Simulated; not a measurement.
Polymorphs of MgCl2 told apart by optics

Method, alike for all: unnamed code, r2SCAN, independent particles, without spin-orbit coupling, line width 0.15 eV (Gaussian).

Structure 1:

```
CELL_PARAMETERS angstrom
3.67203 0.08675 0.00000
1.75836 3.22482 0.00000
0.00000 0.00000 17.75000
ATOMIC_POSITIONS crystal
Cl 0.01322 0.01322 0.57735
Cl 0.34653 0.34653 0.42265
Mg 0.67987 0.67987 0.50000
```

Structure 2:

```
Cl Mg
1.0
     3.89873    0.00000    0.00000
     0.00000    3.89873    0.00000
     0.00000    0.00000   17.70000
Cl Mg
2 1
Direct
  0.50000 0.00000 0.42384
  0.00000 0.50000 0.57616
  0.00000 0.00000 0.50000
```

Spectrum A:

| E (eV) | absorbance (%) |
| --- | --- |
| 0.00 | 0.00 |
| 0.25 | 0.00 |
| 0.50 | 0.00 |
| 0.75 | 0.00 |
| 1.00 | 0.00 |
| 1.25 | 0.00 |
| 1.50 | 0.00 |
| 1.75 | 0.00 |
| 2.00 | 0.00 |
| 2.25 | 0.00 |
| 2.50 | 0.00 |
| 2.75 | 0.00 |
| 3.00 | 0.00 |
| 3.25 | 0.00 |
| 3.50 | 0.00 |
| 3.75 | 0.00 |
| 4.00 | 0.00 |
| 4.25 | 0.00 |
| 4.50 | 0.00 |
| 4.75 | 0.00 |
| 5.00 | 0.00 |
| 5.25 | 0.00 |
| 5.50 | 0.00 |
| 5.75 | 0.00 |
| 6.00 | 0.00 |
| 6.25 | 0.00 |
| 6.50 | 0.00 |
| 6.75 | 0.15 |
| 7.00 | 1.87 |
| 7.25 | 2.25 |
| 7.50 | 2.22 |
| 7.75 | 2.26 |
| 8.00 | 2.41 |
| 8.25 | 3.31 |
| 8.50 | 5.03 |
| 8.75 | 8.78 |
| 9.00 | 17.07 |
| 9.25 | 19.73 |
| 9.50 | 14.91 |
| 9.75 | 12.20 |
| 10.00 | 11.68 |
| 10.25 | 12.68 |
| 10.50 | 14.52 |
| 10.75 | 16.14 |
| 11.00 | 13.59 |
| 11.25 | 13.32 |
| 11.50 | 14.32 |
| 11.75 | 17.50 |
| 12.00 | 19.37 |

Spectrum B:

| E (eV) | absorbance (%) |
| --- | --- |
| 0.00 | 0.00 |
| 0.50 | 0.00 |
| 1.00 | 0.00 |
| 1.50 | 0.00 |
| 2.00 | 0.00 |
| 2.50 | 0.00 |
| 3.00 | 0.00 |
| 3.50 | 0.00 |
| 4.00 | 0.00 |
| 4.50 | 0.00 |
| 5.00 | 0.00 |
| 5.50 | 0.00 |
| 6.00 | 0.05 |
| 6.50 | 0.97 |
| 7.00 | 0.92 |
| 7.50 | 2.29 |
| 8.00 | 3.26 |
| 8.50 | 7.50 |
| 9.00 | 10.29 |
| 9.50 | 7.35 |
| 10.00 | 9.05 |

Task: Which spectrum belongs to which structure?

Result: A is structure 1 (P-3m1, 69.2 Å³ an atom): least direct gap 6.91 eV, static polarisability 0.93 Å, strongest peak along the first axis at 9.20 eV. B is structure 2 (P-4m2, 89.7 Å³ an atom): least direct gap 6.18 eV, static polarisability 0.70 Å, strongest peak along the first axis at 8.97 eV.

Note: cells built here by substitution need not match a known phase.

Measured cost of this study's runs, whether or not they are used above (MgCl2, 3 atoms), on shared hosts:

| run | level | k-mesh | cutoff | dense mesh | hardware | wall time |
| --- | --- | --- | --- | --- | --- | --- |
| cell relaxation | PBE | 8×8×1 | 420 eV | – | 4 threads of AMD EPYC 9R45 (Zen 5) | 3.1 s |
| SCF and bands | PBE | 8×8×1 | 420 eV | – | 4 threads of AMD EPYC 9R45 (Zen 5) | 0.87 s |
| SCF and optical response | r2SCAN | 8×8×1 | 500 eV | 16×16×1 | 4 threads of AMD EPYC 9R45 (Zen 5) | 16 s |
| cell relaxation | PBE | 7×7×1 | 420 eV | – | 4 threads of Intel Xeon 6975P-C (Granite Rapids) | 6.9 s |
| SCF and bands | PBE | 7×7×1 | 420 eV | – | 4 threads of Intel Xeon 6975P-C (Granite Rapids) | 2.9 s |
| SCF and optical response | r2SCAN | 7×7×1 | 500 eV | 12×12×1 | 4 threads of Intel Xeon 6975P-C (Granite Rapids) | 17 s |

[Logs are printed without paths, hosts, clocks, repeated set-up lines and the standing remarks that a program may print on its own settings, such as how far it seeks lower states.]
